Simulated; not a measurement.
# Polarisability and absorbance of two-dimensional ZnH2S2 (model structure), part 2 of 2

Aim: how much light one layer of ZnH2S2 (model structure) absorbs, and at which energies. The structure is a model built here, which may or may not match a known phase.

DFT, PBE, plane-wave PAW, default files, scalar-relativistic, independent-particle optical response without local fields.

So far: Starting point; Relaxation.

### Step 3. Ground state and bands

First the ground state: is it a metal or has it a gap?

This step: DFT, PBE, plane-wave PAW, default files, scalar-relativistic, ground state.

The cell differs from the one that the last finished run ended in (c 33.445 → 18.780 Å).

input.yaml

```yaml
crystal:
  lattice:
    - [3.741854719, -0.9051240989, 0.0]
    - [0.9534493689, 3.7298338668, 0.0]
    - [0.0, 0.0, 18.78]
  atoms:
    - { symbol: Zn, position: [-0.1607028097, 0.1607028097, 0.5] }
    - { symbol: S, position: [0.3378773994, 0.2012861761, 0.427217168] }
    - { symbol: S, position: [0.7987138239, 0.6621226006, 0.572782832] }
    - { symbol: H, position: [0.3428675981, -0.1243059882, 0.399381214] }
    - { symbol: H, position: [1.1243059882, 0.6571324019, 0.600618786] }
kpoints:
  mp_grid: { grid: [7, 7, 1] }
  band_path:
    path:
      - [0.0, 0.0, 0.0]
      - [0.49361508, -0.49361508, 0.0]
      - [0.50638492, 0.49361508, 0.0]
      - [0.5, 0.5, 0.0]
      - [0.0, 0.0, 0.0]
    npoints: 15
scf:
  occupations: { method: fermi_dirac, width: 0.05 }
  n_extra_bands: 9
hamiltonian:
  xc: pbe
  pseudopotentials: { kind: paw }
output:
  forces: true
  stress: true
  populations: true
  write_bands: true
```

Started as:

```bash
$ dft run input.yaml --threads 4 --pin off --max-ram 8192MiB --backend cpu --events-out ev --progress --plain --runs-dir out
```

Numbers of over 12 decimals in the logs are rounded to 6 here.

What it wrote:

```text
[...]
Crystal: 5 atoms, lattice volume = 278.310 Å³
Basis set: ecut = 420 eV, 5479 PW (Γ), exchange–correlation on 54×54×256 points (8 copies of the dense FFT grid, shifted against one another)
Bands: 22, of which v1, the nominal top of the filled ones, is band 13 counted from 1 (12 counted from 0)
Symmetry: 2 space group operations
[...]
k-points: 16 of 49 (time reversal used)
[...]
SCF iter   1: F=—  HF=-5156.918940 eV  |F-HF|=—  |Δ(HF+E_count)|=         —  Δρ=9.91e-4  dr2=2.27e-3  ethr=1.77e-3  ⟨swp⟩=7.7  Hψ=2285  notcnv=0  defer=4
[...]
SCF iter   8: F=-5156.920406 eV  HF=-5156.920406 eV  |F-HF|=2.28e-9  |Δ(HF+E_count)|=   4.74e-8  Δρ=4.13e-7  dr2=5.23e-10  ethr=4.89e-11  ⟨swp⟩=6.0  Hψ=1490  notcnv=0
SCF 1 converged in 8 iterations: F = -5156.920406 eV  dr2 = 5.23e-10
[...]
NSCF: frozen V_eff on 61 k-points
SCF converged after 8 iterations
an eigenvalue changed by more than its tolerance at an iteration that met the thresholds in force, so the SCF went on 1 time: the last check found none over its tolerance
Free energy (F): -5156.920406 eV
[...]
Internal energy: -5156.920406 eV  (E = F + TS)
E sigma→0 (E₀):  -5156.920406 eV
Fermi energy:    -1.787680 eV
[...]
--- Forces (eV/Å), atoms counted from 1 ---
  atom   1  Zn     0.01099235    -0.01827176     0.00000000
  atom   2  S     -0.00776764     0.00693071     0.00146532
  atom   3  S     -0.00248379     0.01010949    -0.00146532
  atom   4  H      0.00042622     0.00108980     0.00405199
  atom   5  H     -0.00116248     0.00013403    -0.00405199
  max |Σ_I F_I| component: 7.73e-6 eV/Å
--- Stress (GPa, compression-positive) ---
       -0.005026      -0.012239       0.002415
       -0.012239       0.007955       0.001453
        0.002415       0.001453      -0.011124
  P = ⅓ Tr σ = -0.0027 GPa (-0.027 kbar)
--- Band table (eV; the first three rows and the last of 16) ---
  k-point 0: bands = [... 9 lower, -5.2861, -4.2183, -4.0286, -3.7060, 0.0485, 0.7052, 1.1739, 1.5586, ... 5 higher]
  k-point 1: bands = [... 9 lower, -5.4975, -4.5824, -4.0800, -3.7277, 0.4391, 0.9079, 1.6515, 1.9888, ... 5 higher]
  k-point 2: bands = [... 9 lower, -6.1439, -4.8199, -4.0542, -3.8344, 0.7733, 1.1054, 2.1627, 2.7462, ... 5 higher]
  k-point 15: bands = [... 9 lower, -7.4313, -5.5688, -4.8069, -4.6629, 1.6925, 2.0346, 2.0506, 2.2525, ... 5 higher]
--- Löwdin populations: 5 sites ---
  site symbol       q [e]
     0     Zn     10.7370
     1      S      6.6146
     2      S      6.6146
     3      H      0.8466
     4      H      0.8466
  spilling = 0.013097 (of n_electrons = 26.000000)
```

Elapsed: 3.7 s, on 4 threads of Intel Xeon 6975P-C (Granite Rapids), shared host; peak memory 0.66 GiB.

Reading the cycles: dr2 is the Hartree energy of the density residual (eV), the measure of convergence; HF is the Harris–Foulkes estimate of the energy, which meets the free energy F at convergence.

Read-outs, printed or worked out from the files:

```
free energy                  : -5156.9204 eV
Fermi energy                 : -1.788 eV
gap by band count            : 3.755 eV
electrons                    : 26
symmetry operations          : 2
gap on the k-mesh            : 3.755 eV
gap on the path              : 3.755 eV
least direct gap on the path : 3.755 eV
```

There is a gap, 3.75 eV on the path, so no carriers' term is needed. The cell is left with forces up to 0.02 eV/Å after its relaxation.

The electronic bands at the labelled points (eV, zero at the Fermi level; v1 is the highest filled band, c1 the lowest empty one):

| point | v4 | v3 | v2 | v1 | c1 | c2 | c3 | c4 |
| --- | --- | --- | --- | --- | --- | --- | --- | --- |
| Γ | -3.50 | -2.43 | -2.24 | -1.92 | 1.84 | 2.49 | 2.96 | 3.35 |
| 0.53 of the way | -4.66 | -3.49 | -2.96 | -2.26 | 3.76 | 4.00 | 4.15 | 4.49 |
| X | -5.87 | -3.76 | -3.02 | -3.00 | 3.46 | 3.68 | 3.80 | 3.88 |
| 0.53 of the way | -4.99 | -2.72 | -2.43 | -2.24 | 2.61 | 3.07 | 4.25 | 5.40 |
| A1 | -5.87 | -3.76 | -3.02 | -3.00 | 3.46 | 3.68 | 3.80 | 3.88 |
| 0.47 of the way | -5.87 | -3.76 | -3.02 | -3.00 | 3.46 | 3.67 | 3.80 | 3.88 |
| Y | -5.87 | -3.76 | -3.02 | -3.00 | 3.46 | 3.67 | 3.80 | 3.88 |
| 0.47 of the way | -4.60 | -3.62 | -2.94 | -2.23 | 3.79 | 3.96 | 4.27 | 4.30 |
| Γ | -3.50 | -2.43 | -2.24 | -1.92 | 1.84 | 2.49 | 2.96 | 3.35 |

### Step 4. Spectrum

With the density converged, the vertical transitions are summed over the zone.

This step: DFT, PBE, plane-wave PAW, default files, scalar-relativistic, independent-particle optical response without local fields.

input.yaml, the sections that differ from step 3:

```yaml
kpoints:
  mp_grid: { grid: [7, 7, 1] }
scf:
  occupations: { method: fixed }
output:
  optics:
    e_range: [0, 10]
    de: 0.05
    sigma: 0.1
    nscf_kmesh: { grid: [10, 10, 1] }
    bands: { spectra_wanted_up_to: 10 }
# crystal, hamiltonian: as in step 3
```

What it wrote:

```text
[...]
Crystal: 5 atoms, lattice volume = 278.310 Å³
Basis set: ecut = 420 eV, 5479 PW (Γ)
Bands: 18, of which v1, the nominal top of the filled ones, is band 13 counted from 1 (12 counted from 0)
Symmetry: 2 space group operations
[...]
k-points: 16 of 49 (time reversal used)
[...]
SCF iter   1: F=—  HF=-5156.919189 eV  |F-HF|=—  |Δ(HF+E_count)|=         —  Δρ=9.95e-4  dr2=2.21e-3  ethr=1.77e-3  ⟨swp⟩=4.6  Hψ=1451  notcnv=0  defer=37
[...]
SCF iter  10: F=-5156.920467 eV  HF=-5156.920467 eV  |F-HF|=1.82e-12  |Δ(HF+E_count)|=  3.00e-11  Δρ=2.86e-8  dr2=1.60e-12  ethr=1.00e-12  ⟨swp⟩=11.2  Hψ=1535  notcnv=0
SCF 1 converged in 10 iterations: F = -5156.920467 eV  dr2 = 1.60e-12
[...]
output.optics: what the bands over the 38 summed would add to eps1, eps2 and the energy-loss function is held between a lower and an upper bound (10 Lanczos steps). eps1, eps2 and their loss function (loss_summed_bands) are given on every row as the summed bands alone make them. Along an axis, on a row where the two bounds hold the loss function to about 1 % of the greater of itself and 0.5 % of |1/eps|, its cell (loss_completed) is given, with the completed eps1 and eps2 that it is formed of (a cell that is left empty reads nan in the table and null in the record). The two bounds hold it so along every axis on all 201 rows up to 10.000 eV. [rest of the remark cut]
SCF converged after 10 iterations
Free energy (F): -5156.920467 eV
[...]
Internal energy: -5156.920467 eV  (E = F + TS)
E sigma→0 (E₀):  -5156.920467 eV
Fermi energy:    -3.706060 eV
[...]
--- Band table (eV; the first three rows and the last of 16) ---
  k-point 0: bands = [... 9 lower, -5.2861, -4.2183, -4.0286, -3.7061, 0.0486, 0.7052, 1.1740, 1.5586, ... 1 higher]
  k-point 1: bands = [... 9 lower, -5.4976, -4.5824, -4.0800, -3.7277, 0.4392, 0.9079, 1.6516, 1.9889, ... 1 higher]
  k-point 2: bands = [... 9 lower, -6.1439, -4.8199, -4.0542, -3.8345, 0.7733, 1.1054, 2.1630, 2.7459, ... 1 higher]
  k-point 15: bands = [... 9 lower, -7.4313, -5.5688, -4.8069, -4.6629, 1.6925, 2.0347, 2.0506, 2.2525, ... 1 higher]
```

Wall time 12 s (4 threads); peak memory 0.93 GiB; 46 s of CPU time.

Numbers from this step:

- static polarisability along x: 1.619 Å
- onset (0.5 % absorbance, or the direct gap if higher): 3.773 eV
- strongest absorbance peak: 7.802 eV
- peak absorbance: 13.87 %
- least direct gap on the mesh: 3.755 eV
- bands summed: 38
- spectra valid up to: 13.92 eV
- program's estimate of the k-sum error in Im epsilon: 0.19 %
- electrons in the f-sum: 13.55

The absorbance of the free sheet has structure finer than the step of the table below, so its rows give means over 0.25 eV, whole bins alone (the curve runs from 0 to 10 eV). Peaks (eV: height): E ∥ x 4.850: 10.7, 6.250: 11.7, 6.600: 11.5, 7.800: 13.9; E ∥ y 4.850: 11.2, 6.600: 13.7, 7.800: 12.7.

The absorbance of the free sheet by photon energy; means over each step:

| photon energy (eV) | E ∥ x (%) | E ∥ y (%) |
| --- | --- | --- |
| 3.25 | 0 | 0 |
| 3.50 | 0.00514 | 0.00188 |
| 3.75 | 0.400 | 0.152 |
| 4.00 | 0.879 | 0.700 |
| 4.25 | 1.82 | 2.11 |
| 4.50 | 3.23 | 3.09 |
| 4.75 | 7.86 | 7.96 |
| 5.00 | 9.22 | 9.04 |
| 5.25 | 8.17 | 7.67 |
| 5.50 | 7.37 | 6.75 |
| 5.75 | 8.06 | 7.64 |
| 6.00 | 9.11 | 10.0 |
| 6.25 | 11.0 | 10.9 |
| 6.50 | 10.4 | 11.7 |
| 6.75 | 10.8 | 12.0 |
| 7.00 | 9.96 | 9.24 |
| 7.25 | 9.98 | 9.00 |
| 7.50 | 9.25 | 9.23 |
| 7.75 | 13.0 | 11.7 |
| 8.00 | 13.3 | 12.0 |
| 8.25 | 12.0 | 11.7 |
| 8.50 | 10.8 | 11.7 |
| 8.75 | 9.46 | 9.84 |
| 9.00 | 8.39 | 8.75 |
| 9.25 | 8.94 | 9.64 |
| 9.50 | 10.0 | 10.2 |
| 9.75 | 9.50 | 10.00 |

The Im polarisability per area has structure finer than the step of the table below, so its rows give means over 0.5 eV, whole bins alone (the curve runs from 0 to 10 eV). Peaks (eV: height): E ∥ x 4.85: 3.92, 6.25: 3.36, 6.60: 3.12, 7.80: 3.26; E ∥ y 4.85: 4.10, 6.20: 3.25, 6.60: 3.80, 7.80: 2.94.

Im polarisability per area against photon energy; means over each step:

| photon energy (eV) | E ∥ x (Å) | E ∥ y (Å) |
| --- | --- | --- |
| 3.0 | 0 | 0 |
| 3.5 | 0.0197 | 0.00724 |
| 4.0 | 0.377 | 0.341 |
| 4.5 | 1.31 | 1.29 |
| 5.0 | 3.18 | 3.14 |
| 5.5 | 2.39 | 2.16 |
| 6.0 | 2.72 | 2.88 |
| 6.5 | 2.92 | 3.24 |
| 7.0 | 2.52 | 2.39 |
| 7.5 | 2.38 | 2.25 |
| 8.0 | 2.99 | 2.70 |
| 8.5 | 2.24 | 2.37 |
| 9.0 | 1.65 | 1.74 |
| 9.5 | 1.78 | 1.83 |

Table of Re polarisability per area by photon energy:

| photon energy (eV) | E ∥ x (Å) | E ∥ y (Å) |
| --- | --- | --- |
| 0.00 | 1.62 | 1.61 |
| 0.25 | 1.62 | 1.61 |
| 0.50 | 1.63 | 1.62 |
| 0.75 | 1.64 | 1.63 |
| 1.00 | 1.66 | 1.65 |
| 1.25 | 1.68 | 1.67 |
| 1.50 | 1.71 | 1.70 |
| 1.75 | 1.75 | 1.74 |
| 2.00 | 1.79 | 1.78 |
| 2.25 | 1.85 | 1.83 |
| 2.50 | 1.91 | 1.90 |
| 2.75 | 2.00 | 1.98 |
| 3.00 | 2.11 | 2.09 |
| 3.25 | 2.25 | 2.22 |
| 3.50 | 2.46 | 2.41 |
| 3.75 | 2.85 | 2.73 |
| 4.00 | 3.00 | 3.18 |
| 4.25 | 3.42 | 3.35 |
| 4.50 | 3.74 | 3.65 |
| 4.75 | 4.46 | 4.58 |
| 5.00 | 1.86 | 1.69 |
| 5.25 | 1.77 | 1.72 |
| 5.50 | 1.68 | 1.68 |
| 5.75 | 1.79 | 2.27 |
| 6.00 | 1.73 | 1.90 |
| 6.25 | 1.23 | 1.19 |
| 6.50 | 1.22 | 1.58 |
| 6.75 | 0.422 | -0.110 |
| 7.00 | 0.391 | -0.0685 |
| 7.25 | 0.412 | 0.449 |
| 7.50 | 0.831 | 0.598 |
| 7.75 | 0.715 | 0.686 |
| 8.00 | -0.179 | 0.0149 |
| 8.25 | -0.574 | -0.227 |
| 8.50 | -0.774 | -0.515 |
| 8.75 | -0.725 | -0.720 |
| 9.00 | -0.602 | -0.468 |
| 9.25 | -0.250 | -0.266 |
| 9.50 | -0.471 | -0.486 |
| 9.75 | -0.367 | -0.261 |
| 10.00 | -0.328 | -0.418 |

### Step 5. Static response with local fields

Perturbation theory gives the static response with local fields and the functional's kernel, and it needs no empty bands.

This step: DFT, PBE, plane-wave PAW, default files, scalar-relativistic, static field response by perturbation theory with local fields.

Changes to input.yaml since step 4:

```diff
@@ -11,2 +11,3 @@
     - { symbol: H, position: [1.1243059882, 0.6571324019, 0.600618786] }
+  periodic: [true, true, false]
 kpoints:
@@ -18,8 +19,2 @@
   pseudopotentials: { kind: paw }
-output:
-  optics:
-    e_range: [0, 10]
-    de: 0.05
-    sigma: 0.1
-    nscf_kmesh: { grid: [10, 10, 1] }
-    bands: { spectra_wanted_up_to: 10 }
+dielectric: {}
```

What it wrote:

```text
[...]
Warning: crystal.symmetry: narrowed to the stabiliser of the run's FFT grids — unitary ops 2 → 1. A dielectric: run reduces its k-points by its symmetry operations and, unless it solves one direction alone, fills in the field directions that it does not solve by them, which is exact only for operations that map its FFT grids onto themselves: under any other, a row that it fills in would bear another direction's share of the grids' error, or an atom's Born charges a like atom's. Excluded: 1 operation. The run can therefore solve more perturbations, solve them on more k-points, or both, and cost more. [rest of the remark cut]
[...]
Crystal: 5 atoms, lattice volume = 464.717 Å³
Basis set: ecut = 420 eV, 9125 PW (Γ), exchange–correlation on 54×54×432 points (8 copies of the dense FFT grid, shifted against one another)
Bands: 18, of which v1, the nominal top of the filled ones, is band 13 counted from 1 (12 counted from 0)
Symmetry: 2 space group operations
k-points: 25 of 49 (irreducible under 1 space group operation, time reversal used)
[...]
SCF iter   1: F=—  HF=-5156.919098 eV  |F-HF|=—  |Δ(HF+E_count)|=         —  Δρ=7.75e-4  dr2=2.32e-3  ethr=1.77e-3  ⟨swp⟩=6.1  Hψ=2502  notcnv=0  defer=67
[...]
SCF iter   9: F=-5156.920396 eV  HF=-5156.920396 eV  |F-HF|=9.64e-11  |Δ(HF+E_count)|=   1.20e-9  Δρ=8.92e-8  dr2=3.30e-11  ethr=1.00e-12  ⟨swp⟩=17.2  Hψ=2813  notcnv=0
SCF 1 converged in 9 iterations: F = -5156.920396 eV  dr2 = 3.30e-11
[...]
DFPT response loops at Γ: preconditioner auto → none (the input reference at scf.mixing.eps_inf says where Resta's filter doesn't serve); β = 0.50; Broyden in place of MSR1
── the response to a field inside a basis, on 8×8×1 k-points: an SCF that follows is theirs, and a resumed run solves both again ──
Bands: 14, of which v1, the nominal top of the filled ones, is band 13 counted from 1 (12 counted from 0)
k-points: 32 of 64 (irreducible under 1 space group operation, time reversal used)
[...]
Eigensolver: Dense (32 Hₖ)
SCF iter   1: F=—  HF=-5156.917699 eV  |F-HF|=—  |Δ(HF+E_count)|=         —  Δρ=5.94e-5  dr2=5.17e-6  ethr=1.00e-1
[...]
SCF iter   4: F=-5156.917703 eV  HF=-5156.917703 eV  |F-HF|=5.68e-9  |Δ(HF+E_count)|=   1.42e-6  Δρ=1.75e-6  dr2=7.41e-9  ethr=8.84e-9
SCF 1 converged in 4 iterations: F = -5156.917703 eV  dr2 = 7.41e-9
[...]
SCF converged after 9 iterations
Free energy (F): -5156.920396 eV
[...]
Internal energy: -5156.920396 eV  (E = F + TS)
E sigma→0 (E₀):  -5156.920396 eV
Fermi energy:    -6.305797 eV
[...]
--- Band table (eV; the first three rows and the last of 25) ---
  k-point 0: bands = [... 9 lower, -7.8859, -6.8181, -6.6284, -6.3058, -2.5512, -1.8945 (-1.8945°), -1.4260 (-1.4260°), -1.0411, ... 1 higher]
  k-point 1: bands = [... 9 lower, -8.0973, -7.1822, -6.6798, -6.3275, -2.1606, -1.6919 (-1.6919°), -0.9488 (-0.9488°), -0.6114, ... 1 higher]
  k-point 2: bands = [... 9 lower, -8.7437, -7.4197, -6.6540, -6.4342, -1.8265, -1.4944, -0.4381 (-0.4381°), 0.1544, ... 1 higher]
  k-point 24: bands = [... 9 lower, -9.4561, -7.3495, -7.0820, -6.7945, -1.2588, -0.8187, -0.0286, 0.4769, ... 1 higher]
  ° read free of the cell's end (the report's vacuum.weakly_bound_levels)
--- Dielectric response (ions clamped): 3 representative field directions + reference, inside a basis on a mesh of 64 k-points (Σ response iterations 21) ---
  ε∞ (high-frequency dielectric tensor):
        1.561978     0.003108    -0.004561
        0.003108     1.558682    -0.002744
       -0.004561    -0.002744     1.136435
  α∞ (the layer's polarisability for a field applied outside it; Å, Gaussian; ε∞ is over the cell's 31.358 Å):
        1.402376     0.007755    -0.011382
        0.007755     1.394151    -0.006848
       -0.011382    -0.006848     0.340464
  Born effective charges Z* (e; rows j = field, columns β = displacement):
    site 0:
         2.00899    0.01157    0.03309
         0.01157    1.99672    0.01991
        -0.00006   -0.00003    0.35157
    site 1:
        -1.42419    0.11965   -0.00462
         0.11890   -0.91585   -0.02450
         0.01003    0.00511   -0.23013
    site 2:
        -0.92869   -0.14386   -0.02381
        -0.14312   -1.41135    0.00740
         0.00921    0.00647   -0.23013
    site 3:
        -0.00144    0.09753    0.00461
         0.09901    0.33862   -0.01294
        -0.00168   -0.01894    0.05435
    site 4:
         0.34533   -0.08489   -0.00927
        -0.08637   -0.00814    0.01014
        -0.01752    0.00739    0.05435
  Z* charge neutrality: 6.554e-3 e pre-enforcement
  solved inside a basis spanned on kpoints, on 8×8×1 k-points, its susceptibility summed on 12×12×1: ε∞ is read to err by 2.8e-3, Z* by 1.5e-2 e (field_mesh: kpoints solves on kpoints); Z* is corrected for what the basis lacks
```

It took 33 s on 4 threads; peak memory 1.6 GiB; 2 min of CPU time.

This step gave:

| Property | Result |
| --- | --- |
| static polarisability along x | 1.402 Å |

Polarisability per area with local fields (Å):

```
 1.40  0.01 -0.01
 0.01  1.39 -0.01
-0.01 -0.01  0.34
```

Diagonal elements. Born, by row:

| atom | Z*xx (e) | Z*yy (e) | Z*zz (e) |
| --- | --- | --- | --- |
| Zn1 | 2.009 | 1.997 | 0.352 |
| S2 | -1.424 | -0.916 | -0.23 |
| S3 | -0.929 | -1.411 | -0.23 |
| H4 | -0.001 | 0.339 | 0.054 |
| H5 | 0.345 | -0.008 | 0.054 |

The principal values of the polarisability per area with local fields are 0.34, 1.39 and 1.41 Å.

### Step 6. Summary of results

- gap on the path: 3.75 eV
- least direct gap on the path: 3.75 eV
- static polarisability along x: 1.62 Å
- onset (0.5 % absorbance, or the direct gap if higher): 3.77 eV
- strongest absorbance peak: 7.80 eV
- peak absorbance: 13.9 %
- static polarisability along x (static response with local fields): 1.40 Å

At this level (PBE, independent particles) the ZnH2S2 sheet has a static in-plane polarisability of 1.62 Å (1.40 Å with local fields) and absorbs 0.0 % of green light at normal incidence (E ∥ x). The gap on the path is direct, 3.75 eV. In the base run the highest peak of the absorbance is 13.9 % of normally incident light, at 7.80 eV (E ∥ x, up to 10 eV). With local fields and the functional's kernel the static response is 1.40 against 1.62 for independent particles (-13 %). In the base spectrum excitons and phonon-assisted transitions are missing, and so are local fields; PBE gaps are as a rule too small, which pulls the onset down and the polarisability up. In the base run ε includes the program's bounded estimate of what the bands above those summed add. In the base run the cell is 18.8 Å high, and the in-plane polarisability is (ε − 1) times that height over 4π; a run in another cell uses its own height.

[Logs are printed without paths, hosts, clocks, repeated set-up lines and the standing remarks that a program may print on its own settings, such as how far it seeks lower states.]

[Hosts, paths, dates, database ids (printed as entryN), source tags and the programs' standing remarks are cut or masked in the printed files.]
